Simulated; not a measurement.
# ZnSe (Stilleite, F-43m): modes against biaxial strain in the (111) plane

Aim: how do the optical modes of ZnSe (Stilleite, F-43m) shift and split under this strain?

Main program and level: unnamed code; DFT LDA, scalar-relativistic, plane waves, PAW; PAW set soft_1.

## Step 1: The structure

The structure is cubic, space group F-43m (No. 216). The conventional cell has a = 5.668 Å, b = 5.668 Å, c = 5.668 Å, α = 90.00°, β = 90.00°, γ = 90.00°. Zn has 4 Se at 2.45 Å nearest. Nearest to Se lie 4 Zn at 2.45 Å. Farther neighbours and most contacts between anions are not listed.

## Step 2: Bringing the structure to rest

Harmonic phonons are second derivatives at a point where the forces vanish, and they are wanted at zero stress, so atoms and cell are relaxed first.

File input.yaml:

```yaml
crystal:
  lattice:
    - [0.0, 2.8338, 2.8338]
    - [2.8338, 0.0, 2.8338]
    - [2.8338, 2.8338, 0.0]
  atoms:
    - { symbol: Zn, position: [0.0, 0.0, 0.0] }
    - { symbol: Se, position: [0.75, 0.75, 0.75] }
kpoints:
  mp_grid: { grid: [8, 8, 8] }
hamiltonian:
  xc: lda
  pseudopotentials: { kind: paw, paw: { folder: soft_1 }, xc_functional: pbe }
scf:
  occupations: { method: gaussian, width: 0.02 }
output:
  forces: true
  stress: true
  eigenvalues: true
relax:
  adjacent_minimum: "off"
  f_tol: 0.005
  max_steps: 80
  cell: { stress_tol: 0.05 }
```

The run is started by

```console
$ dft run input.yaml --threads 4 --pin off --max-ram 10240MiB --backend cpu --events-out ev --progress --plain --runs-dir out
```

Numbers of over 12 decimals in the logs are rounded to 6 here.

Log:

```text
Engine: dft, aarch64-unknown-linux-gnu
Pseudopotentials: kind: paw
Pseudopotential: Zn, paw, valence charge 12, recommended cutoff 420 eV (normal), soft_1/Zn.paw
Pseudopotential: Se, paw, valence charge 16, recommended cutoff 420 eV (normal), soft_1/Se.paw
Functional definition: SPW92
  exchange = slater_x
  correlation = pw_c
Crystal: 2 atoms, lattice volume = 45.513 Å³
Basis set: ecut = 420 eV, 893 PW (Γ)
Bands: 18, of which v1, the nominal top of the filled ones, is band 14 counted from 1 (13 counted from 0)
Symmetry: 24 space group operations
Space group: F-43m (ITA 216), of the structure as read, at distance tolerance 3.6e-5 Å
k-points: 29 of 512 (time reversal used)
Non-local potential: Zn, projectors of the file, l = 0: 2, l = 1: 2, l = 2: 3, l = 3: 1
Non-local potential: Se, projectors of the file, l = 0: 2, l = 1: 2, l = 2: 3, l = 3: 1
PAW form: soft (Blöchl's): semilocal exchange-correlation on the pseudo side does not see the compensation charge
PAW frozen core: Zn, regenerated for the run's functional, and the local potential with it (the file was generated under x = pbe(κ = 0.804, μ = 0.219515), c = pbe(β = 0.066725))
PAW frozen core: Se, regenerated for the run's functional, and the local potential with it (the file was generated under x = pbe(κ = 0.804, μ = 0.219515), c = pbe(β = 0.066725))
PAW one-centre angular grid: Zn, 590 points (default); XC on 64 Gauss nodes
PAW one-centre angular grid: Se, 590 points (default); XC on 64 Gauss nodes
Initial density: superposition of atomic densities (chi_scale 0.1, normalization cell, long waves kept (reshape's long-wave potential 0.00 eV rms))
Initial wavefunctions: pseudopotential atomic-orbital guess
Functional: x = slater, c = lda
SCF iter   1: F=—  HF=-8631.193117 eV  |F-HF|=—  |Δ(HF+E_count)|=         —  Δρ=5.91e-2  dr2=1.02e0  ethr=3.10e-3  ⟨swp⟩=6.0  Hψ=2823  notcnv=0
preconditioner: auto → none  [insulator: Δε(μ)=0.970 eV  Ē_g=12.766 eV  σ=0.020 eV  W_gap=1.00  n_scr=14 (ndim 8)  ℏωp=23.4 eV  f_vac=0.060  D(μ)=0.00/eV (n_scr^D=0)  ε∞_Penn≈4.3]
SCF iter   2: F=—  HF=-8630.931880 eV  |F-HF|=—  |Δ(HF+E_count)|=   2.61e-1  Δρ=2.61e-2  dr2=1.99e-1  ethr=3.10e-3  ⟨swp⟩=3.0  Hψ=1208  notcnv=0
SCF iter   3: F=—  HF=-8630.841630 eV  |F-HF|=—  |Δ(HF+E_count)|=   9.03e-2  Δρ=1.14e-2  dr2=3.08e-2  ethr=7.10e-4  ⟨swp⟩=2.1  Hψ=1096  notcnv=0
SCF iter   4: F=—  HF=-8630.833768 eV  |F-HF|=—  |Δ(HF+E_count)|=   7.86e-3  Δρ=2.82e-3  dr2=2.01e-3  ethr=1.10e-4  ⟨swp⟩=2.1  Hψ=1107  notcnv=0
SCF iter   5: F=—  HF=-8630.833979 eV  |F-HF|=—  |Δ(HF+E_count)|=   2.11e-4  Δρ=1.07e-3  dr2=3.38e-4  ethr=7.16e-6  ⟨swp⟩=2.0  Hψ=899  notcnv=0
SCF iter   6: F=—  HF=-8630.834059 eV  |F-HF|=—  |Δ(HF+E_count)|=   7.99e-5  Δρ=5.72e-5  dr2=1.14e-6  ethr=1.21e-6  ⟨swp⟩=2.4  Hψ=928  notcnv=0
SCF iter   7: F=—  HF=-8630.834059 eV  |F-HF|=—  |Δ(HF+E_count)|=   2.06e-7  Δρ=1.94e-5  dr2=1.51e-7  ethr=3.57e-10  ⟨swp⟩=6.7  Hψ=2964  notcnv=0
SCF iter   8: F=-8630.834059 eV  HF=-8630.834059 eV  |F-HF|=6.50e-9  |Δ(HF+E_count)|=   5.63e-8  Δρ=6.50e-6  dr2=9.93e-9  ethr=3.57e-10  ⟨swp⟩=4.5  Hψ=1749  notcnv=0
SCF 1 converged in 8 iterations: F = -8630.834059 eV  dr2 = 9.93e-9
  greatest PAW one-centre occupation: 1.000 electrons in one spin orbital (limit 2), on the Se atom at site 1 (counted from 0), in its partial waves of l = 2
relax step   1: F+E_penalty+E_count = -8630.83405861 eV  Δ(F+E_penalty+E_count) = +0.000e0 eV  max|allowed force component| = 1.272e-16 eV/Å  Δτ_max = 0.0000 Å  P = -3.400 GPa  Ω = 45.513 Å³  (8 SCF iters, dr2 threshold 1.00e-7 eV, accepted)
Crystal: 2 atoms, lattice volume = 43.679 Å³
Basis set: ecut = 420 eV, 869 PW (Γ)
Initial density: handed on by an earlier stage of this run
Initial wavefunctions: those handed on with the density
iter 1 solved again at ethr=3.73e-6 eV; its pass at ethr=3.10e-3 eV (dr2=1.04e-3 eV) is discarded
SCF iter   1: F=—  HF=-8630.859866 eV  |F-HF|=—  |Δ(HF+E_count)|=         —  Δρ=1.41e-3  dr2=1.03e-3  ethr=3.73e-6  ⟨swp⟩=2.7  Hψ=3471  notcnv=0
preconditioner: auto → none  [insulator: Δε(μ)=1.195 eV  Ē_g=12.093 eV  σ=0.020 eV  W_gap=1.00  n_scr=14 (ndim 8)  ℏωp=23.8 eV  f_vac=0.088  D(μ)=0.00/eV (n_scr^D=0)  ε∞_Penn≈4.9]
SCF iter   2: F=—  HF=-8630.859547 eV  |F-HF|=—  |Δ(HF+E_count)|=   3.19e-4  Δρ=7.16e-4  dr2=1.56e-4  ethr=3.67e-6  ⟨swp⟩=2.9  Hψ=862  notcnv=0
SCF iter   3: F=—  HF=-8630.859529 eV  |F-HF|=—  |Δ(HF+E_count)|=   1.81e-5  Δρ=5.16e-4  dr2=7.28e-5  ethr=5.59e-7  ⟨swp⟩=2.0  Hψ=756  notcnv=0
SCF iter   4: F=—  HF=-8630.859497 eV  |F-HF|=—  |Δ(HF+E_count)|=   3.15e-5  Δρ=8.28e-5  dr2=1.45e-6  ethr=2.60e-7  ⟨swp⟩=2.0  Hψ=754  notcnv=0
SCF iter   5: F=-8630.859497 eV  HF=-8630.859497 eV  |F-HF|=8.75e-9  |Δ(HF+E_count)|=   4.70e-8  Δρ=1.05e-5  dr2=3.86e-8  ethr=7.14e-10  ⟨swp⟩=6.1  Hψ=2492  notcnv=0
SCF 2 converged in 5 iterations: F = -8630.859497 eV  dr2 = 3.86e-8
relax step   2: F+E_penalty+E_count = -8630.85949722 eV  Δ(F+E_penalty+E_count) = -2.544e-2 eV  max|allowed force component| = 4.452e-17 eV/Å  Δτ_max = 0.0000 Å  P = -0.866 GPa  Ω = 43.679 Å³  energy of the carried Pulay correction = +4.408e-4 eV  (5 SCF iters, dr2 threshold 2.00e-7 eV, accepted)
Crystal: 2 atoms, lattice volume = 43.085 Å³
iter 1 solved again at ethr=5.19e-7 eV; its pass at ethr=3.10e-3 eV (dr2=1.45e-4 eV) is discarded
SCF iter   1: F=—  HF=-8630.861142 eV  |F-HF|=—  |Δ(HF+E_count)|=         —  Δρ=4.84e-4  dr2=1.14e-4  ethr=5.19e-7  ⟨swp⟩=3.4  Hψ=3406  notcnv=0
preconditioner: auto → none  [insulator: Δε(μ)=1.252 eV  Ē_g=12.155 eV  σ=0.020 eV  W_gap=1.00  n_scr=14 (ndim 8)  ℏωp=24.0 eV  f_vac=0.088  D(μ)=0.00/eV (n_scr^D=0)  ε∞_Penn≈4.9]
SCF iter   2: F=—  HF=-8630.861107 eV  |F-HF|=—  |Δ(HF+E_count)|=   3.46e-5  Δρ=2.38e-4  dr2=1.81e-5  ethr=4.09e-7  ⟨swp⟩=1.5  Hψ=649  notcnv=0
SCF iter   3: F=—  HF=-8630.861105 eV  |F-HF|=—  |Δ(HF+E_count)|=   2.39e-6  Δρ=1.59e-4  dr2=6.42e-6  ethr=6.46e-8  ⟨swp⟩=2.0  Hψ=769  notcnv=0
SCF iter   4: F=-8630.861102 eV  HF=-8630.861102 eV  |F-HF|=4.75e-8  |Δ(HF+E_count)|=   2.82e-6  Δρ=2.65e-5  dr2=1.59e-7  ethr=7.14e-10  ⟨swp⟩=4.3  Hψ=2694  notcnv=0
SCF 3 converged in 4 iterations: F = -8630.861102 eV  dr2 = 1.59e-7
relax step   3: F+E_penalty+E_count = -8630.86110187 eV  Δ(F+E_penalty+E_count) = -1.605e-3 eV  max|allowed force component| = 2.978e-17 eV/Å  Δτ_max = 0.0000 Å  P = +0.091 GPa  Ω = 43.085 Å³  energy of the carried Pulay correction = +5.874e-4 eV  (4 SCF iters, dr2 threshold 2.00e-7 eV, accepted)
[...]
relax step   4: F+E_penalty+E_count = -8630.86110361 eV  Δ(F+E_penalty+E_count) = -1.738e-6 eV  max|allowed force component| = 3.730e-17 eV/Å  Δτ_max = 0.0000 Å  P = -0.002 GPa  Ω = 43.141 Å³  energy of the carried Pulay correction = +5.735e-4 eV  (4 SCF iters, dr2 threshold 2.07e-8 eV, accepted)
Initial wavefunctions: pseudopotential atomic-orbital guess (no wavefunctions were taken with the density)
iter 1 solved again at ethr=1.11e-7 eV; its pass at ethr=3.10e-3 eV (dr2=3.11e-5 eV) is discarded
SCF iter   1: F=—  HF=-8630.860506 eV  |F-HF|=—  |Δ(HF+E_count)|=         —  Δρ=9.13e-5  dr2=1.14e-6  ethr=1.11e-7  ⟨swp⟩=3.4  Hψ=4457  notcnv=0
preconditioner: auto → none  [insulator: Δε(μ)=1.247 eV  Ē_g=12.143 eV  σ=0.020 eV  W_gap=1.00  n_scr=14 (ndim 8)  ℏωp=24.0 eV  f_vac=0.093  D(μ)=0.00/eV (n_scr^D=0)  ε∞_Penn≈4.9]
SCF iter   2: F=—  HF=-8630.860506 eV  |F-HF|=—  |Δ(HF+E_count)|=   5.16e-7  Δρ=1.08e-4  dr2=2.16e-6  ethr=4.08e-9  ⟨swp⟩=2.0  Hψ=913  notcnv=0
SCF iter   3: F=—  HF=-8630.860506 eV  |F-HF|=—  |Δ(HF+E_count)|=   7.07e-7  Δρ=8.26e-5  dr2=1.73e-6  ethr=4.08e-9  ⟨swp⟩=2.0  Hψ=756  notcnv=0
SCF iter   4: F=—  HF=-8630.860505 eV  |F-HF|=—  |Δ(HF+E_count)|=   8.98e-7  Δρ=5.17e-6  dr2=5.97e-9  ethr=4.08e-9  ⟨swp⟩=2.0  Hψ=754  notcnv=0
SCF iter   5: F=—  HF=-8630.860505 eV  |F-HF|=—  |Δ(HF+E_count)|=  9.48e-10  Δρ=1.27e-6  dr2=3.00e-10  ethr=2.13e-11  ⟨swp⟩=2.1  Hψ=777  notcnv=0
SCF iter   6: F=-8630.860505 eV  HF=-8630.860505 eV  |F-HF|=1.82e-12  |Δ(HF+E_count)|=  4.00e-11  Δρ=1.35e-7  dr2=3.17e-12  ethr=1.00e-12  ⟨swp⟩=4.7  Hψ=2725  notcnv=0
SCF 5 converged in 6 iterations: F = -8630.860505 eV  dr2 = 3.17e-12
relax step   5: F+E_penalty+E_count = -8630.86050545 eV  Δ(F+E_penalty+E_count) = +5.982e-4 eV  max|allowed force component| = 4.799e-17 eV/Å  Δτ_max = 0.0000 Å  P = -0.001 GPa  Ω = 43.141 Å³  stress off target by 1.32e-3 GPa  SCF on the basis re-selected at this cell (its energy is not comparable with the rows above)  (6 SCF iters)
basis re-selected at this cell: Δ(F+E_penalty+E_count) = +5.982e-4 eV, ΔP = +0.000 GPa vs the last step (what re-selecting the basis moved, of the pressure what is left beyond the Pulay correction that the steps carried, after the strain that the cell walked since its last selection, with what the two solves' SCF thresholds leave and, on support functions, any second-order correction that the steps lacked; it is no m [...]
SCF converged after 6 iterations
Free energy (F): -8630.860505 eV
Harris-Foulkes:  -8630.860505 eV  (|F-HF|=1.82e-12)
Internal energy: -8630.860505 eV  (E = F + TS)
E sigma→0 (E₀):  -8630.860505 eV
Fermi energy:    7.581289 eV
--- Per-component energies (eV) ---
  E_band       = -384.550066
  E_kinetic    = 260.690699
  E_local      = -4768.654483  (includes V_loc(G=0)·N_el)
  E_nonlocal   = 471.746360
  E_hartree    = 2205.772135
  E_xc         = -163.143351
  E_vxc        = -143.022940  (∫ρ·V_xc dr)
  E_paw        = -3871.107932  (= ΣΔE_a)
  E_vpaw       = -616.853433  (= ΣTr[D̂ρ^β])
  E_aug_tail   = -0.000619  (compensation charges beyond the density's cutoff)
  E_ewald      = -2769.937818
  E_core_change = 3.774503  (= ΣΔE_core)
  E_smearing   = -0.000000  (= −TS)
  E_closure    = -0.000000  (closes the sum)
  Σ components = -8630.860505   (vs F -8630.860505, Δ=0.00e0)
--- Forces (eV/Å), atoms counted from 1 ---
  atom   1  Zn    -0.00000000     0.00000000     0.00000000
  atom   2  Se     0.00000000     0.00000000    -0.00000000
  max |Σ_I F_I| component: 8.90e-17 eV/Å
--- Stress (GPa, compression-positive) ---
       -0.001325       0.000000       0.000000
        0.000000      -0.001325       0.000000
        0.000000       0.000000      -0.001325
  P = ⅓ Tr σ = -0.0013 GPa (-0.013 kbar)
--- Band table (eV; the first three rows and the last of 29) ---
  k-point 0: bands = [... 10 lower, 0.5018, 6.9580, 6.9580, 6.9580, 8.2043, 12.6540, 12.6540, 12.6540]
  k-point 1: bands = [... 10 lower, 0.5000, 5.5432, 6.7882, 6.7882, 9.2300, 12.6069, 12.9272, 12.9272]
  k-point 2: bands = [... 10 lower, 0.5015, 3.7030, 6.4295, 6.4295, 9.6493, 13.3241, 13.3241, 13.5120]
  k-point 28: bands = [... 10 lower, 0.8476, 1.9407, 3.9332, 4.0000, 12.3062, 12.6439, 13.8860, 14.5191]
--- Relaxed structure (4 steps of the walk, 4 accepted, 1 SCFs on fresh bases) ---
  F+E_penalty+E_count = -8630.86050545 eV   max|allowed force component| = 4.799e-17 eV/Å   (the final SCF, on the basis selected at the relaxed cell)
  cell:  # Å, volume = 43.1406 Å³
    - [0, 2.783675, 2.783675]
    - [2.783675, 0, 2.783675]
    - [2.783675, 2.783675, 0]
  atoms:
    - { symbol: Zn, position: [0, 0, 0] }
    - { symbol: Se, position: [0.75, 0.75, 0.75] }
```

It took 3.3 s on 4 threads of Arm Neoverse V2, shared host; peak memory 0.35 GiB.

Relaxation path:

```tsv
step	energy less that of the first step (eV)	largest force component (eV/Å)	pressure (GPa)	volume (Å³)
1	0.0000	0.0000	-3.40	45.51
2	-0.0254	0.0000	-0.87	43.68
3	-0.0270	0.0000	0.09	43.08
4	-0.0270	0.0000	0.00	43.14
5*	-0.0264	0.0000	0.00	43.14
```

Relaxation steps marked * repeat the geometry before them on a plane-wave basis chosen anew for their cell, so energy and pressure can jump there.

Forces are held to the 24 operations that the run works with; a distortion that breaks them can't arise in this run.

```tsv
conventional cell, symmetrised	before	after	change
a (Å)	5.668	5.567	-1.8 %
b (Å)	5.668	5.567	-1.8 %
c (Å)	5.668	5.567	-1.8 %
volume (Å³/atom)	22.76	21.57	-5.2 %
```

Final coordinates:

```xyz
2
Lattice="0.0000 2.7837 2.7837 2.7837 0.0000 2.7837 2.7837 2.7837 0.0000" Properties=species:S:1:pos:R:3 pbc="T T T"
Zn    0.0000    0.0000    0.0000
Se    4.1755    4.1755    4.1755
```

Numbers from this step:

| Item | Value |
| --- | --- |
| pressure | -0.001325 GPa |
| gap on the k-mesh | 1.246 eV |
| volume per atom | 21.57 Å³ |

In this step the volume went from 22.76 to 21.57 Å³/atom.

## Step 3: Tight relaxation

A first tight relaxation and response on 8×8×8 k points, not shown, drew a warning on the mesh, so the tight relaxation is repeated on 12×12×12 points.

input.yaml, the sections that differ from step 2:

```yaml
crystal:
  lattice:
    - [0.0, 2.7836754256, 2.7836754256]
    - [2.7836754256, 0.0, 2.7836754256]
    - [2.7836754256, 2.7836754256, 0.0]
  atoms:
    - { symbol: Zn, position: [0.0, 0.0, 0.0] }
    - { symbol: Se, position: [0.75, 0.75, 0.75] }
kpoints:
  mp_grid: { grid: [12, 12, 12] }
scf:
  occupations: { method: fixed }
relax:
  adjacent_minimum: "off"
  f_tol: 0.001
  max_steps: 60
  cell: { stress_tol: 0.01 }
# hamiltonian, output: as in step 2
```

Log:

```text
[...]
Crystal: 2 atoms, lattice volume = 43.141 Å³
Basis set: ecut = 420 eV, 869 PW (Γ)
Bands: 18, of which v1, the nominal top of the filled ones, is band 14 counted from 1 (13 counted from 0)
Symmetry: 24 space group operations
[...]
k-points: 72 of 1728 (time reversal used)
[...]
k-point 71: bands = [... 10 lower, 0.8476, 1.9404, 3.9327, 3.9994, 12.3058, 12.6434, 13.8858, 14.5188]
--- Relaxed structure (1 steps of the walk, 1 accepted, 1 SCFs on fresh bases) ---
[...]
cell:  # Å, volume = 43.1406 Å³
    - [0.0, 2.7836754256, 2.7836754256]
    - [2.7836754256, 0.0, 2.7836754256]
    - [2.7836754256, 2.7836754256, 0.0]
  atoms:
    - { symbol: Zn, position: [0.0, 0.0, 0.0] }
    - { symbol: Se, position: [0.750000, 0.750000, 0.750000] }
[key lines of the parts left out:]
SCF converged after 6 iterations
Free energy (F): -8630.861497 eV
Fermi energy:    6.957139 eV
P = ⅓ Tr σ = -0.0024 GPa (-0.024 kbar)
```

Wall time 3.2 s (4 threads); peak memory 0.39 GiB; 12 s of CPU time.

Little changed from the start: no atom moved by 0.005 Å and no cell edge by 0.1 %.

This step gave:

* pressure: -0.002380 GPa
* gap on the k-mesh: 1.247 eV

The forces vanish by symmetry and the pressure is -0.002 GPa, within the tolerances set. The cell now holds 21.57 Å³/atom.

[end of part 1 of 3]

[Logs are printed without paths, hosts, clocks, repeated set-up lines and the standing remarks that a program may print on its own settings, such as how far it seeks lower states.]

[Hosts, paths, dates, database ids (printed as entryN), source tags and the programs' standing remarks are cut or masked in the printed files.]
